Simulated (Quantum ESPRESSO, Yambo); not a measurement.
# CsI (Pm-3m): Bethe-Salpeter spectra with Yambo, part 3 of 4

Wanted: excitons and ε₂ of CsI (Pm-3m), with cost.

Quantum ESPRESSO 7.5 and Yambo 5.3.0; PBE and many-body steps on it, plane waves. Known limits of the many-body steps: not at the basis limit; no spin-orbit coupling; bindings not settled in the k mesh.

So far. Step 8 (Triplet (no exchange term)): The lowest triplet lies at 5.012 eV; without spin-orbit coupling triplets are dark, so no spectrum is read. Step 9 (Empty states on the mesh, 6×6×6 mesh, 39 bands): On this mesh the gap is 3.887 eV.

### 11. k mesh (6×6×6)

This step: Bethe-Salpeter equation on PBE with a scissors shift, plane waves, norm-conserving pseudopotentials.

Contents of bse6.in:

```
optics
bss
bse
em1s
dipoles
rim_cut
RandQpts= 1000000
RandGvec= 1 RL
Chimod= "HARTREE"
BSKmod= "SEX"
BSEmod= "resonant"
BSSmod= "d"
BSENGexx= 20 Ry
BSENGBlk= 4 Ry
% BSEQptR
 1 | 1 |
%
% BSEBands
 15 | 22 |
%
% BEnRange
 0 | 8 | eV
%
% BDmRange
 0.1 | 0.1 | eV
%
BEnSteps= 161
% BLongDir
 1 | 0 | 0 |
%
% BndsRnXs
 10 | 39 |
%
NGsBlkXs= 4 Ry
% LongDrXs
 1 | 1 | 1 |
%
% KfnQP_E
 1.777 | 1.0 | 1.0 |
%
WRbsWF
FFTGvecs= 34 Ry
```

Started as:

```bash
OMP_NUM_THREADS=1 mpirun -n 4 yambo -F bse6.in -J bse6 -C bse6 > bse6.log
```

Log:

```text
 Yambo, version 5.3.0

 [02] CORE Variables Setup
 =========================

  [... cell, symmetries and grids as in the set-up ...]

  [02.05] Energies & Occupations
  ==============================

  [X] === General ===
  [X] Electronic Temperature                        :  0.000000  0.000000 [eV K]
  [X] Bosonic    Temperature                        :  0.000000  0.000000 [eV K]
  [X] Finite Temperature mode                       : no
  [X] El. density                                   :  0.35700E+24 [cm-3]
  [X] Fermi Level                                   :  4.500339 [eV]

  [X] === Gaps and Widths ===
  [X] Conduction Band Min                           :  3.887360 [eV]
  [X] Valence Band Max                              :  0.000000 [eV]
  [X] Filled Bands                                  :  17
  [X] Empty Bands                                   :   18   39
  [X] Direct Gap                                    :  3.972814 [eV]
  [X] Direct Gap localized at k                     :  1
  [X] Indirect Gap                                  :  3.887360 [eV]
  [X] Indirect Gap between kpts                     :  10   1
  [X] Last valence band width                       :  1.295029 [eV]
  [X] 1st conduction band width                     :  3.311567 [eV]

 [03] Transferred momenta grid and indexing
 ==========================================

 [BZ sampling] Q-grid is User defined and/or read from the database

 IBZ Q-points                                      :  20
 BZ  Q-points                                      :  216

 K/Q-points units:
 rlu = crystal or reduced units; cc = cartesian coordinates; iku = interal k-units

 Q [ 1]         [rlu]:  0.000000  0.000000  0.000000
 Q [ 2]         [rlu]:  0.000000  0.000000  0.166667
[...]
X matrix size                                    :   93
  X band range                                     :   10   39
  X e/h energy range                               : -1.000000 -1.000000 [eV]
  X Time ordering                                  : T
  X Hxc Kernel                                     : HARTREE
  X Drude frequency                                :  0.000000  0.000000
  X poles                                          :  100.0000 [o/o]
  RL vectors in the sum                            :  2205
  [r,Vnl] included                                 : yes
  Field direction                                  :  0.577350E-5  0.577350E-5  0.577350E-5
  BZ energy Double Grid                            : no
  BZ energy DbGd points                            : 0
  BZ Q point size factor                           : -1.000000
  X Optical Averaged directions                    : none

 [08] Bethe Salpeter Equation driver
 ===================================

  [08.01] Bethe Salpeter Equation @q1
  ===================================

   [08.01.01] Transition pre-analysis @q1
   ======================================

   [08.01.02] Transition Groups build-up @q1
   =========================================

   [BSK] Transition groups (total):   40
   [BSK] Size (resonant):   3240
   [BSK]         (total):   3240
   [BSK] N. of matrices :  1

   [08.01.03] Loading Dipoles @q1
   ==============================

   [08.01.04] Independent Particles properties @q1
   ===============================================

   ==========================================================

   [BSE] Exchange components :  1021
   [BSE] Correlation components :    93   365

    [08.01.05.01] Screened interaction header I/O
    =============================================

    [08.01.05.02] Main kernel loop
    ==============================

    [08.01.05.03] Wave-Function Phases
    ==================================

    [BSE] WF phases found       :  45.09115 [o/o]

   [08.01.06] BSE solver(s) @q1
   ============================

   [08.01.07] Diago Solver @q1
   ===========================

 [11] Game Over & Game summary
```

This step gave:

```yaml
transitions_in_the_window: 3240
direct_gap_of_the_transition_levels: 5.750 eV
lowest_state: 5.248 eV
first_strong_exciton_over_a_fiftieth_of_the_strongest_listed: 5.248 eV
binding_of_the_lowest_state_below_the_direct_gap: 0.5020 eV
coulomb_term_of_one_mesh_cell: 0.4904 eV
```

The binding is 1.0 times the screened Coulomb term of one mesh cell (0.49 eV), so it is not shown settled.

The lowest state lies at 5.248 eV, 0.502 eV under the direct gap.

The ε₂ has structure finer than the step of the table below, so its rows give means over 0.25 eV, whole bins alone (the curve runs from 0 to 8 eV). Peaks (eV: height): BSE 5.250: 5.85, 5.700: 8.11, 6.100: 5.67, 6.350: 7.08, 7.250: 5.91; no electron-hole interaction 7.850: 9.06.

Field along x; broadening 0.1 eV; transition window only. Limits: finite bands, cutoff and mesh; no spin-orbit coupling; exciton not shown settled in the k mesh. ε₂ against photon energy; means over each step:

```tsv
photon energy (eV)	BSE	no electron-hole interaction
0.25	0.0138	0.00927
0.50	0.0150	0.00992
0.75	0.0164	0.0106
1.00	0.0180	0.0114
1.25	0.0199	0.0123
1.50	0.0220	0.0133
1.75	0.0246	0.0145
2.00	0.0276	0.0158
2.25	0.0313	0.0173
2.50	0.0358	0.0190
2.75	0.0414	0.0210
3.00	0.0486	0.0234
3.25	0.0580	0.0262
3.50	0.0706	0.0295
3.75	0.0885	0.0336
4.00	0.115	0.0387
4.25	0.159	0.0452
4.50	0.239	0.0538
4.75	0.430	0.0656
5.00	1.26	0.0832
5.25	4.62	0.114
5.50	5.14	0.201
5.75	6.12	0.481
6.00	4.27	0.559
6.25	5.63	1.40
6.50	4.92	1.79
6.75	3.37	2.43
7.00	3.38	3.90
7.25	5.16	5.09
7.50	3.09	5.91
7.75	2.99	7.63
```

The window of bands is narrower than in the first exciton run, so this row is not like for like with it.

The program warns that the window of bands cuts a degenerate level, which breaks the symmetry of states and spectrum.

### 12. Triplet (no exchange term)

bse7.in, as its differences from bse6.in of step 11:

```diff
@@ -12,3 +12,3 @@
 BSSmod= "d"
-BSENGexx= 20 Ry
+BSENGexx= 1 RL
 BSENGBlk= 4 Ry
```

Started as:

```bash
OMP_NUM_THREADS=1 mpirun -n 4 yambo -F bse7.in -J bse7,bse6_W -C bse7 > bse7.log
```

Log:

```text
 Yambo, version 5.3.0

 [02] CORE Variables Setup
 =========================

  [... cell, symmetries and grids as in the set-up ...]

  [02.05] Energies & Occupations
  ==============================

  [X] === General ===
  [X] Electronic Temperature                        :  0.000000  0.000000 [eV K]
  [X] Bosonic    Temperature                        :  0.000000  0.000000 [eV K]
  [X] Finite Temperature mode                       : no
  [X] El. density                                   :  0.35700E+24 [cm-3]
[...]
[06] Dipoles
 ============

  [06.01] Setup: observables and procedures
  =========================================

  [WARNING] [r,Vnl^pseudo] included in position and velocity dipoles.

  [WARNING] In case H contains other non local terms, these are neglected

 [07] Static Dielectric Matrix
 =============================

    [08.01.05.02] Main kernel loop
    ==============================

    [08.01.05.03] Wave-Function Phases
    ==================================

    [BSE] WF phases found       :  45.09115 [o/o]

   [08.01.06] BSE solver(s) @q1
   ============================

   [08.01.07] Diago Solver @q1
   ===========================

 [11] Game Over & Game summary
```

The lowest triplet lies at 5.197 eV; without spin-orbit coupling triplets are dark, so no spectrum is read.

The program warns that the window of bands cuts a degenerate level, which breaks the symmetry of states and spectrum.

### 13. Empty states on the mesh, 8×8×8 mesh, 39 bands

This step: Quantum ESPRESSO 7.5; DFT, PBE, plane waves, norm-conserving pseudopotentials.

Contents of pw.in:

```
&control
  calculation = 'nscf'
  prefix = 'x'
  outdir = 'o'
  pseudo_dir = 'pseudo'
/
&system
  ibrav = 0
  nat = 2
  ntyp = 2
  ecutwfc = 76.0
  nbnd = 39
  force_symmorphic = .true.
/
&electrons
  conv_thr = 1e-9
  electron_maxstep = 80
  diago_full_acc = .true.
  diago_thr_init = 5e-6
/
ATOMIC_SPECIES
  Cs 132.91 Cs.upf
  I 126.9 I.upf
CELL_PARAMETERS angstrom
  4.5667000000 0.0000000000 0.0000000000
  0.0000000000 4.5667000000 0.0000000000
  0.0000000000 0.0000000000 4.5667000000
ATOMIC_POSITIONS crystal
  Cs 0.0000000000 0.0000000000 0.0000000000
  I 0.5000000000 0.5000000000 0.5000000000
K_POINTS automatic
  8 8 8 0 0 0
```

Started as:

```bash
OMP_NUM_THREADS=1 mpirun -n 4 pw.x -nk 4 -in pw.in > pw.out
```

Log:

```text
[banner, memory and clock lines left out]
Program PWSCF v.7.5 starts

     Atomic positions and unit cell read from directory:
     o/x.save/

     Message from routine setup:
     using ibrav=0 with symmetry is DISCOURAGED, use correct ibrav instead

     G-vector sticks info

     bravais-lattice index     =            0
     lattice parameter (alat)  =       8.6298  a.u.
     unit-cell volume          =     642.6937 (a.u.)^3
     number of atoms/cell      =            2
     number of atomic types    =            2
     number of electrons       =        34.00
[...]
19.2589  19.2589  19.3813  20.0245  20.7712  20.7712  22.2446

          k = 0.0000 0.0000 0.2500 (  7156 PWs)   bands (ev):

  -169.0728-115.9301-115.9300-115.9300 -38.3222 -38.3222 -38.3143 -38.3130
[...]
4.3416   9.0701   9.5056   9.9535  12.1772  12.1772  12.5582  12.6726
    14.7805  14.7805  15.3806  15.8209  16.3186  17.3198  17.3198  18.3419
    18.6556  20.0934  20.0934  20.2587  21.6566  21.6567  22.1070

          k = 0.0000 0.0000 0.3750 (  7176 PWs)   bands (ev):

     [... further k-points ...]

     highest occupied, lowest unoccupied level (ev):     4.5003    8.3877

     XML data file, pseudopotentials, collected wavefunctions
```

Run time: 22 s. Hardware: 4 MPI ranks; peak memory 0.34 GiB.

This step gave:

- gap: 3.887 eV
- k of the valence top: 0, -0.5, -0.5
- k of the conduction bottom: 0, 0, 0
- least direct gap: 3.973 eV
- k points computed: 35
- lowest point of the top converged band, above the valence top: 16.55 eV

On this mesh the gap is 3.887 eV.

### 14. Conversion and set-up

This step: Yambo 5.3.0; conversion and set-up on PBE, plane waves, norm-conserving pseudopotentials.

Started as:

```bash
(cd o/x.save; p2y > p2y.log; mv SAVE ../..); yambo > setup.log
```

Log:

```text
 Yambo, version 5.3.0

 [02] CORE Variables Setup
 =========================

  [02.01] Unit cells
  ==================

  Cell kind             :  CUB
  Atoms in the cell     :  Cs  I
  number of Cs atoms    :  1
  number of I  atoms    :  1

  List of atomic masses
  Mass of Cs    :  132.9100
  Mass of I     :  126.9000

  List of atomic coordinates    : [cc]
  Cs1       :  0.000000  0.000000  0.000000  order 1
  I1       :  4.314906  4.314906  4.314906  order 2

  Alat factors          :  8.629812  8.629812  8.629812 [a.u.]
  Direct lattice volume :  642.6937 [a.u.]
[...]
K/Q-points units:
 rlu = crystal or reduced units; cc = cartesian coordinates; iku = interal k-units

 Q [ 1]         [rlu]:  0.000000  0.000000  0.000000
 Q [ 2]         [rlu]:  0.000000  0.000000  0.125000
 Q [ 3]         [rlu]:  0.000000  0.000000  0.250000
[...]
Q [ 8]         [rlu]:  0.000000  0.125000  0.375000
 Q [ 9]         [rlu]:  0.000000  0.125000 -0.500000
 Q [10]         [rlu]:  0.000000  0.250000  0.250000
     [... 23 further rows ...]
 Q [34]         [rlu]:  0.375000 -0.500000 -0.500000
 Q [35]         [rlu]: -0.500000 -0.500000 -0.500000

  [03.01] X indexes
  =================

   [03.01.01] Sigma indexes
   ========================

 [06] Game Over & Game summary
```

### 15. k mesh (8×8×8)

This step: Bethe-Salpeter equation on PBE with a scissors shift, plane waves, norm-conserving pseudopotentials.

bse9.in, as its differences from bse7.in of step 12:

```diff
@@ -12,3 +12,3 @@
 BSSmod= "d"
-BSENGexx= 1 RL
+BSENGexx= 20 Ry
 BSENGBlk= 4 Ry
@@ -18,3 +18,3 @@
 % BSEBands
- 15 | 22 |
+ 15 | 19 |
 %
```

Started as:

```bash
OMP_NUM_THREADS=1 mpirun -n 4 yambo -F bse9.in -J bse9 -C bse9 > bse9.log
```

Log:

```text
 Yambo, version 5.3.0

 [02] CORE Variables Setup
 =========================

  [... cell, symmetries and grids as in the set-up ...]

  [02.05] Energies & Occupations
  ==============================

  [X] === General ===
  [X] Electronic Temperature                        :  0.000000  0.000000 [eV K]
  [X] Bosonic    Temperature                        :  0.000000  0.000000 [eV K]
  [X] Finite Temperature mode                       : no
  [X] El. density                                   :  0.35700E+24 [cm-3]
[...]
[08.01.04] Independent Particles properties @q1
   ===============================================

   ==========================================================

   [BSE] Exchange components :  1021
   [BSE] Correlation components :    93   365

    [08.01.05.01] Screened interaction header I/O
    =============================================

    [08.01.05.02] Main kernel loop
    ==============================

    [08.01.05.03] Wave-Function Phases
    ==================================

    [BSE] WF phases found       :  49.39286 [o/o]

   [08.01.06] BSE solver(s) @q1
   ============================

   [08.01.07] Diago Solver @q1
   ===========================

 [11] Game Over & Game summary
```

Numbers from this step:

```
transitions in the window                                      : 3072
direct gap of the transition levels                            : 5.750 eV
lowest state                                                   : 5.338 eV
first strong exciton (over a fiftieth of the strongest listed) : 5.338 eV
binding of the lowest state below the direct gap               : 0.4114 eV
Coulomb term of one mesh cell                                  : 0.3683 eV
```

The binding is 1.1 times the screened Coulomb term of one mesh cell (0.37 eV), so it is not shown settled.

The lowest state lies at 5.338 eV, 0.411 eV under the direct gap.

The window of bands is narrower than in the first exciton run, so this row is not like for like with it.

The program warns that the window of bands cuts a degenerate level, which breaks the symmetry of states and spectrum.

### 16. Triplet (no exchange term)

bse10.in, as its differences from bse9.in of step 15:

```diff
@@ -12,3 +12,3 @@
 BSSmod= "d"
-BSENGexx= 20 Ry
+BSENGexx= 1 RL
 BSENGBlk= 4 Ry
```

Started as:

```bash
OMP_NUM_THREADS=1 mpirun -n 4 yambo -F bse10.in -J bse10,bse9_W -C bse10 > bse10.log
```

Log:

```text
 Yambo, version 5.3.0

 [02] CORE Variables Setup
 =========================

  [... cell, symmetries and grids as in the set-up ...]

  [02.05] Energies & Occupations
  ==============================

  [X] === General ===
  [X] Electronic Temperature                        :  0.000000  0.000000 [eV K]
  [X] Bosonic    Temperature                        :  0.000000  0.000000 [eV K]
  [X] Finite Temperature mode                       : no
  [X] El. density                                   :  0.35700E+24 [cm-3]
[...]
[06] Dipoles
 ============

  [06.01] Setup: observables and procedures
  =========================================

  [WARNING] [r,Vnl^pseudo] included in position and velocity dipoles.

  [WARNING] In case H contains other non local terms, these are neglected

 [07] Static Dielectric Matrix
 =============================

    [08.01.05.02] Main kernel loop
    ==============================

    [08.01.05.03] Wave-Function Phases
    ==================================

    [BSE] WF phases found       :  49.39286 [o/o]

   [08.01.06] BSE solver(s) @q1
   ============================

   [08.01.07] Diago Solver @q1
   ===========================

 [11] Game Over & Game summary
```

The lowest triplet lies at 5.300 eV; without spin-orbit coupling triplets are dark, so no spectrum is read.

The program warns that the window of bands cuts a degenerate level, which breaks the symmetry of states and spectrum.

### 17. Empty states on the mesh, 10×10×10 mesh, 39 bands

This step: Quantum ESPRESSO 7.5; DFT, PBE, plane waves, norm-conserving pseudopotentials.

pw.in, as its differences from that of step 13:

```diff
@@ -31,2 +31,2 @@
 K_POINTS automatic
-  8 8 8 0 0 0
+  10 10 10 0 0 0
```

Started as:

```bash
OMP_NUM_THREADS=1 mpirun -n 4 pw.x -nk 4 -in pw.in > pw.out
```

Log:

```text
[banner, memory and clock lines left out]
Program PWSCF v.7.5 starts

     Atomic positions and unit cell read from directory:
     o/x.save/

     Message from routine setup:
     using ibrav=0 with symmetry is DISCOURAGED, use correct ibrav instead

     G-vector sticks info

     bravais-lattice index     =            0
     lattice parameter (alat)  =       8.6298  a.u.
     unit-cell volume          =     642.6937 (a.u.)^3
     number of atoms/cell      =            2
     number of atomic types    =            2
     number of electrons       =        34.00
[...]
19.0087  19.0087  19.1801  20.2231  20.7101  20.7103  22.0709

          k = 0.0000 0.0000 0.2000 (  7172 PWs)   bands (ev):

  -169.0729-115.9301-115.9300-115.9300 -38.3282 -38.3282 -38.3157 -38.3144
[...]
4.3646   8.9431   9.1633   9.5581  12.1856  12.1856  12.4697  13.1264
    15.2187  15.2187  15.2848  15.9739  16.6806  16.8972  16.8972  17.7939
    19.2582  19.8768  19.8769  19.9384  21.1753  21.1753  22.1456

          k = 0.0000 0.0000 0.3000 (  7148 PWs)   bands (ev):

     [... further k-points ...]

     highest occupied, lowest unoccupied level (ev):     4.5003    8.3877

     XML data file, pseudopotentials, collected wavefunctions
```

It took 35 s on 4 MPI ranks; peak memory 0.34 GiB.

Numbers from this step:

* gap: 3.887 eV
* k of the valence top: 0, -0.5, -0.5
* k of the conduction bottom: 0, 0, 0
* least direct gap: 3.973 eV
* k points computed: 56
* lowest point of the top converged band, above the valence top: 16.55 eV

On this mesh the gap is 3.887 eV.

### 18. Conversion and set-up

This step: Yambo 5.3.0; conversion and set-up on PBE, plane waves, norm-conserving pseudopotentials.

Started as:

```bash
(cd o/x.save; p2y > p2y.log; mv SAVE ../..); yambo > setup.log
```

Log:

```text
 Yambo, version 5.3.0

 [02] CORE Variables Setup
 =========================

  [02.01] Unit cells
  ==================

  Cell kind             :  CUB
  Atoms in the cell     :  Cs  I
  number of Cs atoms    :  1
  number of I  atoms    :  1

  List of atomic masses
  Mass of Cs    :  132.9100
  Mass of I     :  126.9000

  List of atomic coordinates    : [cc]
  Cs1       :  0.000000  0.000000  0.000000  order 1
  I1       :  4.314906  4.314906  4.314906  order 2

  Alat factors          :  8.629812  8.629812  8.629812 [a.u.]
  Direct lattice volume :  642.6937 [a.u.]
[...]
Q [ 1]         [rlu]:  0.000000  0.000000  0.000000
 Q [ 2]         [rlu]:  0.000000  0.000000  0.100000
 Q [ 3]         [rlu]:  0.000000  0.000000  0.200000
[...]
Q [ 8]         [rlu]:  0.000000  0.100000  0.200000
 Q [ 9]         [rlu]:  0.000000  0.100000  0.300000
 Q [10]         [rlu]:  0.000000  0.100000  0.400000
     [... 38 further rows ...]
 Q [49]         [rlu]:  0.300000  0.300000 -0.500000
 Q [50]         [rlu]:  0.300000  0.400000  0.400000

 Remaining 6 points informations can be written running with -fatlog

  [03.01] X indexes
  =================

   [03.01.01] Sigma indexes
   ========================

 [06] Game Over & Game summary
```

[end of part 3 of 4]

[Paths, hosts, dates, memory and timing lines, banners, echoed tables and standing remarks are left out of the program output.]

[Logs are printed without paths, hosts, clocks, repeated set-up lines and the standing remarks that a program may print on its own settings, such as how far it seeks lower states.]

[Runs of the session that timed out or met a known fault of the program may be left out.]

[Hosts, paths, dates, database ids (printed as entryN), source tags and the programs' standing remarks are cut or masked in the printed files.]
